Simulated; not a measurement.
# Ta2O5 (P2/m): what size, symmetry and threads cost in G0W0

Wanted: scaling of time and memory of G0W0 for Ta2O5 (P2/m), at one physical accuracy.

Method: G0W0 on r2SCAN, plane waves, PAW.

This is a report of a sequence of runs, with most program output left out.

**1. The structure**

It takes space group P2/m (No. 10, monoclinic). Conventional cell: a = 3.841 Å, b = 3.863 Å, c = 6.778 Å, α = 90.00°, β = 105.57°, γ = 90.00°. Nearest to Ta lie 6 O at 1.90 to 2.21 Å. O has 2 Ta at 1.93 Å nearest. Nearest to O lie 3 Ta at 1.98 to 2.21 Å. O has 2 Ta at 1.90 Å nearest. Farther neighbours and most contacts between anions are not listed.

The cell and positions are those that the Materials Project relaxed with its own functionals (PBE, PBE+U or r2SCAN), kept fixed. Spin-orbit coupling is left out unless a step names it. The default PAW set here is soft_2. Its files were made with PBE.

**2. 7 atoms (1×1×1 cells), 4×4×2 mesh**

G0W0 replaces the xc potential by the self-energy, built once from these orbitals. Only a window of levels is corrected, while the sums run over the empty bands that the input names.

input.yaml

```yaml
crystal:
  lattice:
    - [3.8414080139, 0.0, 0.0]
    - [0.0, 3.86271575, 0.0]
    - [-1.8189421445, 0.0, 6.5289594201]
  atoms:
    - { symbol: Ta, position: [0.64953073, 0.0, 0.79131453] }
    - { symbol: Ta, position: [0.35046927, 0.0, 0.20868547] }
    - { symbol: O, position: [0.6621243, 0.5, 0.79832929] }
    - { symbol: O, position: [0.3378757, 0.5, 0.20167071] }
    - { symbol: O, position: [0.18976057, 0.0, 0.87062125] }
    - { symbol: O, position: [0.81023943, 0.0, 0.12937875] }
    - { symbol: O, position: [0.5, 0.0, 0.5] }
kpoints:
  mp_grid: { grid: [4, 4, 2] }
hamiltonian:
  xc: r2scan
scf:
  occupations: { method: fixed }
gw:
  n_empty_bands: 102
  ecut_chi: 60.0
  qp_bands: [v1, c1]
  qp_kpoints: band_edges
  screening: { model: contour_deformation }
```

Launch:

```console
$ dft run input.yaml --threads 16 --pin off --max-ram 36864MiB --backend cpu --events-out ev --progress --plain --runs-dir out
```

The job ended after 10 s (16 threads of Arm Neoverse V1, shared host; peak memory 1.3 GiB).

Numbers from this step:

```
bands summed                                 : 130
RPA ε∞ on this mesh (eigenvalues)            : 4.234, 4.303, 6.178
plane waves in the screening matrix          : 111
q-points in the mesh                         : 32
G0W0 gap on the mesh                         : 3.611 eV
k of the valence top                         : -0.5, -0.5, -0.5
k of the conduction bottom                   : 0, 0, -0.5
starting gap on the mesh                     : 2.674 eV
Z at the valence top                         : 0.7518
Z at the conduction bottom                   : 0.8090
least direct G0W0 gap on the computed points : 4.311 eV
```

The gap on the mesh goes from 2.67 eV to 3.61 eV, a correction of +0.94 eV. Between the two edge states, bare exchange in place of the xc potential would open the gap by 10.00 eV, and correlation takes back 9.06 eV.

**3. No symmetry, 4×4×2 mesh**

input.yaml, as its differences from that of step 2:

```diff
@@ -13,2 +13,3 @@
     - { symbol: O, position: [0.5, 0.0, 0.5] }
+  symmetry: { detect: false }
 kpoints:
```

It took 17 s on 16 threads; peak memory 1.9 GiB.

Numbers from this step:

| Quantity | Value |
| --- | --- |
| bands summed | 130 |
| RPA ε∞ on this mesh (eigenvalues) | 4.234, 4.303, 6.178 |
| plane waves in the screening matrix | 111 |
| G0W0 gap on the mesh | 3.611 eV |
| k of the valence top | -0.5, -0.5, -0.5 |
| k of the conduction bottom | 0, 0, -0.5 |
| starting gap on the mesh | 2.674 eV |
| least direct G0W0 gap on the computed points | 4.311 eV |

Against the run with 4×4×2 mesh, 102 empty bands, screening to 60 eV, the gap moves by +0.000 eV.

**4. 1 thread, 4×4×2 mesh**

input.yaml, as its differences from that of step 3:

```diff
@@ -13,3 +13,2 @@
     - { symbol: O, position: [0.5, 0.0, 0.5] }
-  symmetry: { detect: false }
 kpoints:
```

Launch:

```console
$ dft run input.yaml --threads 1 --pin off --max-ram 36864MiB --backend cpu --events-out ev --progress --plain --runs-dir out
```

The job ended after 85 s (1 thread; peak memory 0.54 GiB).

(Unchanged from step 3.)

Against the run with 4×4×2 mesh, 102 empty bands, screening to 60 eV, the gap moves by +0.000 eV.

**5. 2 threads, 4×4×2 mesh**

input.yaml is that of step 4.

Launch:

```console
$ dft run input.yaml --threads 2 --pin off --max-ram 36864MiB --backend cpu --events-out ev --progress --plain --runs-dir out
```

The job ended after 44 s (2 threads; peak memory 0.58 GiB; 86 s of CPU time).

(Unchanged from step 3.)

Against the run with 4×4×2 mesh, 102 empty bands, screening to 60 eV, the gap moves by +0.000 eV.

**6. 4 threads, 4×4×2 mesh**

input.yaml is that of step 5.

Launch:

```console
$ dft run input.yaml --threads 4 --pin off --max-ram 36864MiB --backend cpu --events-out ev --progress --plain --runs-dir out
```

Elapsed: 24 s, on 4 threads; peak memory 0.69 GiB.

(Unchanged from step 3.)

Against the run with 4×4×2 mesh, 102 empty bands, screening to 60 eV, the gap moves by +0.000 eV.

**7. 8 threads, 4×4×2 mesh**

input.yaml is that of step 6.

Launch:

```console
$ dft run input.yaml --threads 8 --pin off --max-ram 36864MiB --backend cpu --events-out ev --progress --plain --runs-dir out
```

The job ended after 14 s (8 threads; peak memory 0.89 GiB; 99 s of CPU time).

(Unchanged from step 3.)

Against the run with 4×4×2 mesh, 102 empty bands, screening to 60 eV, the gap moves by +0.000 eV.

**8. 14 atoms (2×1×1 cells), 2×4×2 mesh**

input.yaml

```yaml
crystal:
  lattice:
    - [7.6828160278, 0.0, 0.0]
    - [0.0, 3.86271575, 0.0]
    - [-1.8189421445, 0.0, 6.5289594201]
  atoms:
    - { symbol: Ta, position: [0.324765365, 0.0, 0.79131453] }
    - { symbol: Ta, position: [0.175234635, 0.0, 0.20868547] }
    - { symbol: O, position: [0.33106215, 0.5, 0.79832929] }
    - { symbol: O, position: [0.16893785, 0.5, 0.20167071] }
    - { symbol: O, position: [0.094880285, 0.0, 0.87062125] }
    - { symbol: O, position: [0.405119715, 0.0, 0.12937875] }
    - { symbol: O, position: [0.25, 0.0, 0.5] }
    - { symbol: Ta, position: [0.824765365, 0.0, 0.79131453] }
    - { symbol: Ta, position: [0.675234635, 0.0, 0.20868547] }
    - { symbol: O, position: [0.83106215, 0.5, 0.79832929] }
    - { symbol: O, position: [0.66893785, 0.5, 0.20167071] }
    - { symbol: O, position: [0.594880285, 0.0, 0.87062125] }
    - { symbol: O, position: [0.905119715, 0.0, 0.12937875] }
    - { symbol: O, position: [0.75, 0.0, 0.5] }
kpoints:
  mp_grid: { grid: [2, 4, 2] }
hamiltonian:
  xc: r2scan
scf:
  occupations: { method: fixed }
gw:
  n_empty_bands: 204
  ecut_chi: 60.0
  qp_bands: [v1, c1]
  qp_kpoints: band_edges
  screening: { model: contour_deformation }
```

Launch:

```console
$ dft run input.yaml --threads 16 --pin off --max-ram 36864MiB --backend cpu --events-out ev --progress --plain --runs-dir out
```

The job ended after 31 s (16 threads; peak memory 3.1 GiB; 7.4 min of CPU time).

This step gave:

```
bands summed                                 : 260
RPA ε∞ on this mesh (eigenvalues)            : 4.234, 4.303, 6.178
plane waves in the screening matrix          : 207
G0W0 gap on the mesh                         : 3.612 eV
k of the valence top                         : 0, -0.5, -0.5
k of the conduction bottom                   : 0, 0, -0.5
starting gap on the mesh                     : 2.674 eV
least direct G0W0 gap on the computed points : 4.311 eV
```

The gap on the mesh goes from 2.67 eV to 3.61 eV, a correction of +0.94 eV. Between the two edge states, bare exchange in place of the xc potential would open the gap by 10.00 eV, and correlation takes back 9.06 eV.

**9. 28 atoms (2×2×1 cells), 2×2×2 mesh**

input.yaml

```yaml
crystal:
  lattice:
    - [7.6828160278, 0.0, 0.0]
    - [0.0, 7.7254315, 0.0]
    - [-1.8189421445, 0.0, 6.5289594201]
  atoms:
    - { symbol: Ta, position: [0.324765365, 0.0, 0.79131453] }
    - { symbol: Ta, position: [0.175234635, 0.0, 0.20868547] }
    - { symbol: O, position: [0.33106215, 0.25, 0.79832929] }
    - { symbol: O, position: [0.16893785, 0.25, 0.20167071] }
    - { symbol: O, position: [0.094880285, 0.0, 0.87062125] }
    - { symbol: O, position: [0.405119715, 0.0, 0.12937875] }
    - { symbol: O, position: [0.25, 0.0, 0.5] }
    - { symbol: Ta, position: [0.324765365, 0.5, 0.79131453] }
[... 16 atom lines left out ...]
    - { symbol: O, position: [0.66893785, 0.75, 0.20167071] }
    - { symbol: O, position: [0.594880285, 0.5, 0.87062125] }
    - { symbol: O, position: [0.905119715, 0.5, 0.12937875] }
    - { symbol: O, position: [0.75, 0.5, 0.5] }
kpoints:
  mp_grid: { grid: [2, 2, 2] }
hamiltonian:
  xc: r2scan
scf:
  occupations: { method: fixed }
gw:
  n_empty_bands: 408
  ecut_chi: 60.0
  qp_bands: [v1, c1]
  qp_kpoints: band_edges
  screening: { model: contour_deformation }
```

Run time: 2.1 min. Hardware: 16 threads; peak memory 7.6 GiB; 30 min of CPU time.

This step gave:

```yaml
bands_summed: 520
rpa_eps_infinity_on_this_mesh_eigenvalues: 4.234, 4.303, 6.178
plane_waves_in_the_screening_matrix: 411
g0w0_gap_on_the_mesh: 3.611 eV
k_of_the_valence_top: 0, 0, -0.5
k_of_the_conduction_bottom: 0, 0, -0.5
starting_gap_on_the_mesh: 2.674 eV
least_direct_g0w0_gap_on_the_computed_points: 3.611 eV
```

The gap on the mesh goes from 2.67 eV to 3.61 eV, a correction of +0.94 eV. Between the two edge states, bare exchange in place of the xc potential would open the gap by 10.00 eV, and correlation takes back 9.06 eV.

**10. 56 atoms (2×2×2 cells), 2×2×1 mesh**

input.yaml

```yaml
crystal:
  lattice:
    - [7.6828160278, 0.0, 0.0]
    - [0.0, 7.7254315, 0.0]
    - [-3.637884289, 0.0, 13.0579188402]
  atoms:
    - { symbol: Ta, position: [0.324765365, 0.0, 0.395657265] }
    - { symbol: Ta, position: [0.175234635, 0.0, 0.104342735] }
    - { symbol: O, position: [0.33106215, 0.25, 0.399164645] }
    - { symbol: O, position: [0.16893785, 0.25, 0.100835355] }
    - { symbol: O, position: [0.094880285, 0.0, 0.435310625] }
    - { symbol: O, position: [0.405119715, 0.0, 0.064689375] }
    - { symbol: O, position: [0.25, 0.0, 0.25] }
    - { symbol: Ta, position: [0.324765365, 0.0, 0.895657265] }
[... 44 atom lines left out ...]
    - { symbol: O, position: [0.66893785, 0.75, 0.600835355] }
    - { symbol: O, position: [0.594880285, 0.5, 0.935310625] }
    - { symbol: O, position: [0.905119715, 0.5, 0.564689375] }
    - { symbol: O, position: [0.75, 0.5, 0.75] }
kpoints:
  mp_grid: { grid: [2, 2, 1] }
hamiltonian:
  xc: r2scan
scf:
  occupations: { method: fixed }
gw:
  n_empty_bands: 816
  ecut_chi: 60.0
  qp_bands: [v1, c1]
  qp_kpoints: band_edges
  screening: { model: contour_deformation }
```

Run time: 6.2 min. Hardware: 16 threads; peak memory 20 GiB; 1.5 h of CPU time.

This step gave:

| Quantity | Value |
| --- | --- |
| bands summed | 1040 |
| RPA ε∞ on this mesh (eigenvalues) | 4.234, 4.303, 6.178 |
| plane waves in the screening matrix | 803 |
| G0W0 gap on the mesh | 3.611 eV |
| k of the valence top | 0, 0, 0 |
| k of the conduction bottom | 0, 0, 0 |
| starting gap on the mesh | 2.674 eV |
| least direct G0W0 gap on the computed points | 3.611 eV |

The gap on the mesh goes from 2.67 eV to 3.61 eV, a correction of +0.94 eV. Between the two edge states, bare exchange in place of the xc potential would open the gap by 10.00 eV, and correlation takes back 9.06 eV.

**11. 112 atoms (4×2×2 cells), 1×2×1 mesh**

input.yaml

```yaml
crystal:
  lattice:
    - [15.3656320556, 0.0, 0.0]
    - [0.0, 7.7254315, 0.0]
    - [-3.637884289, 0.0, 13.0579188402]
  atoms:
    - { symbol: Ta, position: [0.1623826825, 0.0, 0.395657265] }
    - { symbol: Ta, position: [0.0876173175, 0.0, 0.104342735] }
    - { symbol: O, position: [0.165531075, 0.25, 0.399164645] }
    - { symbol: O, position: [0.084468925, 0.25, 0.100835355] }
    - { symbol: O, position: [0.0474401425, 0.0, 0.435310625] }
    - { symbol: O, position: [0.2025598575, 0.0, 0.064689375] }
    - { symbol: O, position: [0.125, 0.0, 0.25] }
    - { symbol: Ta, position: [0.1623826825, 0.0, 0.895657265] }
    - { symbol: Ta, position: [0.0876173175, 0.0, 0.604342735] }
    - { symbol: O, position: [0.165531075, 0.25, 0.899164645] }
    - { symbol: O, position: [0.084468925, 0.25, 0.600835355] }
    - { symbol: O, position: [0.0474401425, 0.0, 0.935310625] }
    - { symbol: O, position: [0.2025598575, 0.0, 0.564689375] }
    - { symbol: O, position: [0.125, 0.0, 0.75] }
    - { symbol: Ta, position: [0.1623826825, 0.5, 0.395657265] }
    - { symbol: Ta, position: [0.0876173175, 0.5, 0.104342735] }
    - { symbol: O, position: [0.165531075, 0.75, 0.399164645] }
    - { symbol: O, position: [0.084468925, 0.75, 0.100835355] }
    - { symbol: O, position: [0.0474401425, 0.5, 0.435310625] }
    - { symbol: O, position: [0.2025598575, 0.5, 0.064689375] }
    - { symbol: O, position: [0.125, 0.5, 0.25] }
    - { symbol: Ta, position: [0.1623826825, 0.5, 0.895657265] }
    - { symbol: Ta, position: [0.0876173175, 0.5, 0.604342735] }
    - { symbol: O, position: [0.165531075, 0.75, 0.899164645] }
    - { symbol: O, position: [0.084468925, 0.75, 0.600835355] }
    - { symbol: O, position: [0.0474401425, 0.5, 0.935310625] }
    - { symbol: O, position: [0.2025598575, 0.5, 0.564689375] }
    - { symbol: O, position: [0.125, 0.5, 0.75] }
    - { symbol: Ta, position: [0.4123826825, 0.0, 0.395657265] }
    - { symbol: Ta, position: [0.3376173175, 0.0, 0.104342735] }
[... 76 atom lines left out ...]
    - { symbol: Ta, position: [0.8376173175, 0.5, 0.604342735] }
    - { symbol: O, position: [0.915531075, 0.75, 0.899164645] }
    - { symbol: O, position: [0.834468925, 0.75, 0.600835355] }
    - { symbol: O, position: [0.7974401425, 0.5, 0.935310625] }
    - { symbol: O, position: [0.9525598575, 0.5, 0.564689375] }
    - { symbol: O, position: [0.875, 0.5, 0.75] }
kpoints:
  mp_grid: { grid: [1, 2, 1] }
hamiltonian:
  xc: r2scan
scf:
  occupations: { method: fixed }
gw:
  n_empty_bands: 1632
  ecut_chi: 60.0
  qp_bands: [v1, c1]
  qp_kpoints: band_edges
  screening: { model: contour_deformation }
```

The job ended after 22 min (16 threads; peak memory 21 GiB).

Numbers from this step:

- bands summed: 2080
- RPA ε∞ on this mesh (eigenvalues): 4.234, 4.303, 6.178
- plane waves in the screening matrix: 1623
- G0W0 gap on the mesh: 3.611 eV
- k of the valence top: 0, 0, 0
- k of the conduction bottom: 0, 0, 0
- starting gap on the mesh: 2.674 eV
- least direct G0W0 gap on the computed points: 3.611 eV

The gap on the mesh goes from 2.67 eV to 3.61 eV, a correction of +0.94 eV. Between the two edge states, bare exchange in place of the xc potential would open the gap by 10.00 eV, and correlation takes back 9.06 eV.

**12. The runs together**

A supercell on the folded mesh samples the same points as the primitive cell, so the gap should stay. Times are wall times on shared hardware, named with each run.

| run | mesh | irreducible k | bands | screening plane waves | threads | gap (eV) | time | CPU time | host memory (GiB) |
| --- | --- | --- | --- | --- | --- | --- | --- | --- | --- |
| 7 atoms (1×1×1 cells) | 4×4×2 | 18 | 130 | 111 | 16 | 3.611 | 10 s | 2 min | 1.3 |
| no symmetry | 4×4×2 | 20 | 130 | 111 | 16 | 3.611 | 17 s | 3.5 min | 1.9 |
| 1 thread | 4×4×2 | 18 | 130 | 111 | 1 | 3.611 | 85 s | 85 s | 0.54 |
| 2 threads | 4×4×2 | 18 | 130 | 111 | 2 | 3.611 | 44 s | 86 s | 0.58 |
| 4 threads | 4×4×2 | 18 | 130 | 111 | 4 | 3.611 | 24 s | 89 s | 0.69 |
| 8 threads | 4×4×2 | 18 | 130 | 111 | 8 | 3.611 | 14 s | 99 s | 0.89 |
| 14 atoms (2×1×1 cells) | 2×4×2 | 12 | 260 | 207 | 16 | 3.612 | 31 s | 7.4 min | 3.1 |
| 28 atoms (2×2×1 cells) | 2×2×2 | 8 | 520 | 411 | 16 | 3.611 | 2.1 min | 30 min | 7.6 |
| 56 atoms (2×2×2 cells) | 2×2×1 | 4 | 1040 | 803 | 16 | 3.611 | 6.2 min | 1.5 h | 20 |
| 112 atoms (4×2×2 cells) | 1×2×1 | 2 | 2080 | 1623 | 16 | 3.611 | 22 min | 5.7 h | 21 |

**13. Summary of results**

| Quantity | Value |
| --- | --- |
| 7 atoms (1×1×1 cells) | 10 s, gap 3.61 eV |
| no symmetry | 17 s, gap 3.61 eV |
| 1 thread | 85 s, gap 3.61 eV |
| 2 threads | 44 s, gap 3.61 eV |
| 4 threads | 24 s, gap 3.61 eV |
| 8 threads | 14 s, gap 3.61 eV |
| 14 atoms (2×1×1 cells) | 31 s, gap 3.61 eV |
| 28 atoms (2×2×1 cells) | 2.1 min, gap 3.61 eV |
| 56 atoms (2×2×2 cells) | 6.2 min, gap 3.61 eV |
| 112 atoms (4×2×2 cells) | 22 min, gap 3.61 eV |

From 7 to 112 atoms the gap stays within 0.001 eV, while the time grows 131-fold. Over the last step it grows as about the power 1.8 of the size; fewer k points offset part of the fourth-power cost of the screening. Without symmetry the mesh holds 20 points in place of 18, the time changes by less than twofold and the gap changes by +0.000 eV. Going from 1 to 16 threads speeds the run 8.3-fold, an efficiency of about 52 %. The host was shared, so single times are good to a factor of about two.

[Paths, hosts, dates, memory and timing lines, banners, echoed tables and standing remarks are left out of the program output.]

[Logs are printed without paths, hosts, clocks, repeated set-up lines and the standing remarks that a program may print on its own settings, such as how far it seeks lower states.]

[Runs of the session that timed out or met a known fault of the program may be left out.]

[Cells called generated may have been cut or substituted from an entry of the Crystallography Open Database or the Materials Project.]

[Hosts, paths, dates, database ids (printed as entryN), source tags and the programs' standing remarks are cut or masked in the printed files.]
